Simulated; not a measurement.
# Charge state 0 of Sb_Al in AlN (P6_3mc), part 2 of 2

Wanted: the geometry of Sb_Al at charge 0 in AlN (P6_3mc), and the states that it brings. We take a cell of 72 host atoms with 1 Al taken out and 1 Sb put in.

Plane-wave PAW DFT, r2SCAN; relaxation and single points of a defect supercell.

So far. Step 2 (Geometry, r2SCAN): Among the bonds that opened: N40–Sb34 1.90 to 2.65 Å.

### Step 3. Single point

Level of this step: plane-wave PAW DFT, r2SCAN; single point of a neutral defect supercell on the structure relaxed with r2SCAN; PAW set soft_1.

Defect states can disperse in a cell of this size, so the energy is taken again at a 2×2×2 shifted mesh, on the relaxed structure. This run also reports how far each state near the gap is spread.

The sampling is now a 2×2×2 shifted mesh.

Contents of q0.point/input.yaml:

```yaml
crystal:
  checkpoint: "../q0.relax.run"
  host: checkpoint
basis:
  ecutwfc: 500
  xc_grid: 2
hamiltonian:
  xc: r2scan
  pseudopotentials: { kind: paw, paw: { folder: soft_1 } }
kpoints:
  mp_grid: { grid: [2, 2, 2], shift: [0.5, 0.5, 0.5] }
scf:
  occupations: { method: fermi_dirac, width: 0.01 }
  max_iter: 100
output:
  forces: true
  eigenvalues: true
  charged_corrections:
    epsilon: [4.49, 4.49, 4.72]
    static_epsilon: [8.15, 8.15, 9.65]
    defect_position: [0.444444, 0.555556, 0.499602]
  eigenstates: { localisation: true }
  populations: true
  band_densities: [{ bands: [v1, v1] }, { bands: [c1, c1] }]
  write_density: true
  write_potential: true
  volumetric_format: npy
  elf: true
checkpoint:
  read: "../q0.relax.run"
  write: "../q0.point.run"
  compress: false
  write_wavefunctions: false
  write_every: 100000
```

Run with:

```
$ dft run input.yaml --threads 4 --pin off --max-ram 7536MiB --backend cpu --events-out ev --progress --plain --runs-dir out
```

Numbers of over 12 decimals in the logs are rounded to 6 here.

The program printed:

```text
[...]
crystal.checkpoint: the structure is that of <dir>, a `relax` run, at its step 12: its result, under r2scan at a charge of 0 e; 72 atoms read, 0 with a starting moment; crystal.structure_sha256 for this input is
[...]
Crystal: 72 atoms, lattice volume = 748.907 Å³
Basis set: ecut = 500 eV, 18913 PW (Γ), exchange–correlation on 144×144×150 points (8 copies of the dense FFT grid, shifted against one another)
Bands: 222, of which v1, the nominal top of the filled ones, is band 150 counted from 1 (149 counted from 0)
Symmetry: 1 space group operations
[...]
k-points: 4 of 8 (time reversal used)
[...]
SCF iter   7: F=-39376.850171 eV  HF=-39376.850171 eV  |F-HF|=6.32e-9  |Δ(HF+E_count)|=   1.44e-8  Δρ=1.52e-6  dr2=1.46e-8  dr2_τ=2.42e-9  ethr=3.33e-11  ⟨swp⟩=12.0  Hψ=5477  notcnv=0
SCF 1 converged in 7 iterations: F = -39376.850171 eV  dr2 = 1.46e-8
[...]
SCF converged after 7 iterations
Free energy (F): -39376.850171 eV
[...]
Internal energy: -39376.850171 eV  (E = F + TS)
E sigma→0 (E₀):  -39376.850171 eV
Fermi energy:    10.599621 eV
[...]
--- Forces (eV/Å), atoms counted from 1 ---
  atom   1  Al     0.01435103    -0.02246530    -0.02089694
  atom   2  Al    -0.04426121     0.02409398    -0.04214560
  [... 7 atoms left out ...]
  atom  10  Al    -0.03116823     0.01379635    -0.02127768
  atom  11  N      0.03588681     0.00798099     0.00736403
  [... 14 atoms left out ...]
  atom  26  Al    -0.00433841     0.00626829    -0.02514095
  [... 7 atoms left out ...]
  atom  34  Sb    -0.00892989     0.01279074     0.00047617
  atom  35  N      0.04993757    -0.03892220     0.01216448
  [... 4 atoms left out ...]
  atom  40  N     -0.04879017     0.03043342     0.09089982
  [... 2 atoms left out ...]
  atom  43  N      0.00691968    -0.02985270     0.00694664
  [... 14 atoms left out ...]
  atom  58  Al    -0.00694937     0.00608510    -0.02006453
  [... 7 atoms left out ...]
  atom  66  Al    -0.03971113     0.01371641    -0.03905930
  [... 6 atoms left out ...]
  max |Σ_I F_I| component: 3.66e-3 eV/Å
--- Band table (eV) ---
[...]
[... further k-points left out ...]
--- Löwdin populations: 72 sites ---
  site symbol       q [e]
     0     Al      1.8590
     1     Al      1.8829
  [... 7 atoms left out ...]
     9     Al      1.8832
    10      N      6.0148
  [... 14 atoms left out ...]
    25     Al      1.8823
  [... 7 atoms left out ...]
    33     Sb     13.6583
    34      N      6.0141
  [... 4 atoms left out ...]
    39      N      6.1093
  [... 2 atoms left out ...]
    42      N      6.0145
  [... 14 atoms left out ...]
    57     Al      1.8821
  [... 7 atoms left out ...]
    65     Al      1.8828
  [... 6 atoms left out ...]
  spilling = 0.008289 (of n_electrons = 300.000000)
--- Band densities, each state counted as filled ---
  window                                       electrons  max residual (eV)  cut levels
  bands: [v1, v1]                               2.000000             1.6e-9           0
  bands: [c1, c1]                               2.000000             2.5e-4           0
```

Elapsed: 40 s, on 4 threads of Intel Xeon Platinum 8488C (Sapphire Rapids), shared host; peak memory 4.1 GiB.

Under r2SCAN at a 2×2×2 shifted mesh the largest force component on this structure is 0.09 eV/Å.

From eigenstates.tsv, first k-point; energies on the run's zero. The participation number counts the atoms that a state is spread over, of 72; bands count from 0.

```tsv
spin	band	energy (eV)	occupation	participation	largest share on	share
both	144	6.864	2.00	38.2	N39	0.06
both	145	6.934	2.00	14.5	N36	0.20
both	146	6.978	2.00	21.0	N47	0.14
both	147	7.073	2.00	12.7	N40	0.18
both	148	7.157	2.00	26.1	N15	0.10
both	149	9.308	2.00	6.3	N40	0.30
both	150	11.905	0.00	10.0	Sb34	0.27
both	151	12.034	0.00	9.0	Sb34	0.29
both	152	12.857	0.00	10.8	Sb34	0.25
both	153	13.277	0.00	64.2	Al61	0.03
both	154	13.380	0.00	62.2	Sb34	0.03
```

Under r2SCAN at the first k-point of a 2×2×2 shifted mesh, the highest filled state is spread over 6 of 72 atoms, and the lowest empty one, 2.60 eV above it, is spread over 10 of 72 atoms.

Valence electrons by atom (Löwdin), nearest atoms first, with the excess over far atoms of the same element, which can also hold differences between inequivalent host sites (the log counts sites from 0):

```tsv
atom	distance from the centre (Å)	electrons	excess
Sb34	0.06	13.658	-
N35	2.04	6.014	-0.060
N43	2.06	6.014	-0.060
N11	2.06	6.015	-0.060
N40	2.71	6.109	0.035
Al26	3.12	1.882	0.020
Al58	3.12	1.882	0.020
Al2	3.13	1.883	0.021
```

Smooth density of the highest filled band in the ac plane at fractional y = 0.556, through the centre, with atoms of Al and N and Sb within 0.45 Å of it.

Ten steps, logarithmic in the rise over the least value, from '_' (-0.61 × 1e-1 Å⁻³) to '@' (6.23 × 1e-1 Å⁻³), each cell a mean:
```
==============++++==========++++++==================
============++++==++++++++++++++++==================
================++++**####**++======================
================++++##%%%%**++++====================
================++++##@@@@**++======================
================++++##@@@@**++++====================
====++========++++++##@@@@##++++====================
================++++++****++++======================
==============++++++++++++++++++++==================
============++++++************++++==================
============++++++****++**##**++++==================
==============++++**++__--++++++====================
============++++++++++++++++++++++++================
============++++++++++++++==++++++++================
==============++++++========++++++==================
====================================================
====================================================
====++++==============================++++++========
====++++++==========++++++==========++++++++========
====++++++============++++============++++++========
==++++++============++++++==============++++========
====++================++++================++========
====================================================
================++++==++====++++====================
```
Columns run along a (9.3 Å), rows up along c (10.0 Å). Atoms in or near the plane, at fractional coordinates: Al at (0.11, 0.50), N at (0.11, 0.19), Al at (0.11, 0.00), N at (0.11, 0.69), Sb at (0.44, 0.51), N at (0.44, 0.18), Al at (0.44, 0.98), N at (0.44, 0.77), Al at (0.78, 0.50), N at (0.78, 0.19), Al at (0.78, 0.00), N at (0.78, 0.69).

Smooth density of the lowest empty band in the ac plane at fractional y = 0.556, through the centre, with atoms of Al and N and Sb within 0.45 Å of it.

Values in Å⁻³, 13 rows by 16 columns, each cell a mean:
```
0.000 0.000 0.000 0.000 0.000 0.000 0.000 0.000 0.000 0.000 0.000 0.000 0.000 0.000 0.000 0.000
0.001 0.000 0.000 0.000 0.001 0.002 0.002 0.001 0.002 0.001 0.000 0.000 0.000 0.000 0.000 0.000
0.004 0.001 0.000 0.001 0.001 0.005 0.016 0.014 0.010 0.003 0.001 0.001 0.000 0.002 0.004 0.004
0.005 0.005 0.009 0.002 0.002 0.003 0.003 0.004 0.003 0.003 0.001 0.005 0.007 0.006 0.005 0.005
0.001 0.006 0.013 0.003 0.016 0.024 0.010 0.004 0.022 0.025 0.010 0.005 0.015 0.002 0.001 0.001
0.001 0.001 0.001 0.012 0.034 0.058 0.026 0.021 0.049 0.053 0.023 0.006 0.001 0.001 0.000 0.000
0.001 0.000 0.001 0.004 0.015 0.036 0.041 0.054 0.028 0.025 0.008 0.003 0.000 0.000 0.000 0.000
0.000 0.002 0.005 0.004 0.003 0.006 0.008 0.000 0.003 0.003 0.003 0.004 0.004 0.001 0.000 0.000
0.000 0.001 0.003 0.003 0.001 0.000 0.001 0.000 0.000 0.001 0.002 0.003 0.002 0.000 0.000 0.000
0.000 0.003 0.002 0.001 0.000 0.000 0.000 0.000 0.000 0.000 0.001 0.001 0.003 0.001 0.000 0.000
0.000 0.003 0.004 0.000 0.000 0.000 0.000 0.001 0.000 0.000 0.000 0.002 0.005 0.001 0.000 0.000
0.001 0.001 0.000 0.000 0.000 0.000 0.000 0.000 0.000 0.000 0.000 0.000 0.001 0.001 0.001 0.001
0.001 0.000 0.000 0.000 0.000 0.000 0.000 0.000 0.000 0.000 0.000 0.000 0.000 0.001 0.001 0.000
```
Columns run along a (9.3 Å), rows up along c (10.0 Å). Atoms in or near the plane, at fractional coordinates: Al at (0.11, 0.50), N at (0.11, 0.19), Al at (0.11, 0.00), N at (0.11, 0.69), Sb at (0.44, 0.51), N at (0.44, 0.18), Al at (0.44, 0.98), N at (0.44, 0.77), Al at (0.78, 0.50), N at (0.78, 0.19), Al at (0.78, 0.00), N at (0.78, 0.69).

ELF in the ac plane at fractional y = 0.556, through the centre, with atoms of Al and N and Sb within 0.45 Å of it. It is the smooth field of the valence electrons, not physical close to the nuclei.

Values, 13 rows by 16 columns, each cell a mean:
```
0.60 0.07 0.14 0.63 0.70 0.59 0.10 0.06 0.31 0.68 0.70 0.43 0.04 0.26 0.72 0.74
0.33 0.09 0.11 0.31 0.36 0.24 0.52 0.68 0.35 0.27 0.38 0.21 0.08 0.17 0.45 0.54
0.32 0.45 0.47 0.32 0.14 0.57 0.69 0.51 0.75 0.34 0.17 0.42 0.47 0.41 0.23 0.16
0.78 0.60 0.63 0.75 0.25 0.57 0.72 0.63 0.73 0.35 0.46 0.79 0.49 0.76 0.59 0.25
0.66 0.70 0.71 0.65 0.17 0.21 0.33 0.34 0.30 0.13 0.36 0.75 0.64 0.76 0.44 0.17
0.25 0.46 0.48 0.25 0.15 0.45 0.38 0.28 0.47 0.29 0.14 0.37 0.50 0.38 0.19 0.18
0.47 0.06 0.07 0.46 0.45 0.32 0.14 0.07 0.24 0.38 0.52 0.26 0.06 0.16 0.65 0.69
0.51 0.10 0.17 0.58 0.63 0.42 0.23 0.21 0.29 0.55 0.65 0.41 0.07 0.27 0.62 0.67
0.18 0.17 0.15 0.20 0.32 0.20 0.14 0.15 0.15 0.28 0.29 0.15 0.16 0.17 0.23 0.29
0.66 0.71 0.70 0.54 0.15 0.46 0.68 0.68 0.64 0.26 0.29 0.66 0.69 0.73 0.47 0.19
0.77 0.47 0.60 0.73 0.23 0.66 0.67 0.39 0.79 0.40 0.42 0.79 0.39 0.70 0.59 0.25
0.51 0.80 0.74 0.38 0.10 0.33 0.74 0.81 0.59 0.17 0.17 0.57 0.80 0.73 0.30 0.11
0.26 0.11 0.09 0.35 0.46 0.34 0.19 0.22 0.22 0.42 0.45 0.19 0.11 0.11 0.39 0.44
```
Columns run along a (9.3 Å), rows up along c (10.0 Å). Atoms in or near the plane, at fractional coordinates: Al at (0.11, 0.50), N at (0.11, 0.19), Al at (0.11, 0.00), N at (0.11, 0.69), Sb at (0.44, 0.51), N at (0.44, 0.18), Al at (0.44, 0.98), N at (0.44, 0.77), Al at (0.78, 0.50), N at (0.78, 0.19), Al at (0.78, 0.00), N at (0.78, 0.69).

From the caveats of place-levels on the r2SCAN run of this state at a 2×2×2 shifted mesh, each cut to its opening words:

- charge 0: its alignment with the host at atomic sites is doubtful: the mean over the far sites moves by -0.0573 eV from their farther parts to their nearer, more than [...]
- charge 0: its displacements don't fall off away from the defect: farther atoms stand 0.036 Å off the host's places

### Step 4. Results

| Quantity | Value |
| --- | --- |
| charge | 0 |
| total moment | none, the run has no spin polarisation |
| energy gained in the first finished relaxation of this state as set up | 6.52 eV, from the randomly displaced start |
| largest displacement from the ideal sites | 0.80 Å |
| neighbours of Sb34 | N 2.07, N 2.08, N 2.08, N 2.65, Al 3.12, Al 3.12, Al 3.13, Al 3.13, Al 3.13, Al 3.13, Al 3.16, Al 3.16, Al 3.17 Å |
| move of Sb34 off its site | 0.05 Å |
| highest filled state at the first k-point | spread over 6 of 72 atoms |
| lowest empty state at the first k-point | 2.60 eV above it, spread over 10 of 72 atoms |

In words: At charge 0 the cell relaxes by 6.52 eV from its start (a figure that depends in part on that start) in its first finished relaxation; after the last one (r2SCAN) atoms stand up to 0.80 Å from the ideal sites; at the first k-point the highest filled state is spread over 6 of 72 atoms and the lowest empty one lies 2.60 eV above it. place-levels (r2SCAN) holds charge 0 at 0 μB, and puts (+1/0) at 2.58 eV (no change of the lowest state) and (0/−1) at 4.26 eV above the valence top, with a gap of 4.88 eV. The energy fell by 6.521 eV from the randomly displaced start; against the sites as typed, N40 ends farthest off, by 0.80 Å, once the mean shift is taken out. Limits: r2SCAN makes the gap too small and tends to spread out bound carriers; spin–orbit coupling, which can matter with heavy atoms, is left out.

[Logs are printed without paths, hosts, clocks, repeated set-up lines and the standing remarks that a program may print on its own settings, such as how far it seeks lower states.]

[Hosts, paths, dates, database ids (printed as entryN), source tags and the programs' standing remarks are cut or masked in the printed files.]

[A defect's name tells the site on which it was built; relaxed atoms can leave that site.]

[For some hosts the program warned that the k-mesh of the response run may be too coarse for force constants and the static dielectric constant; such warnings are not shown here.]
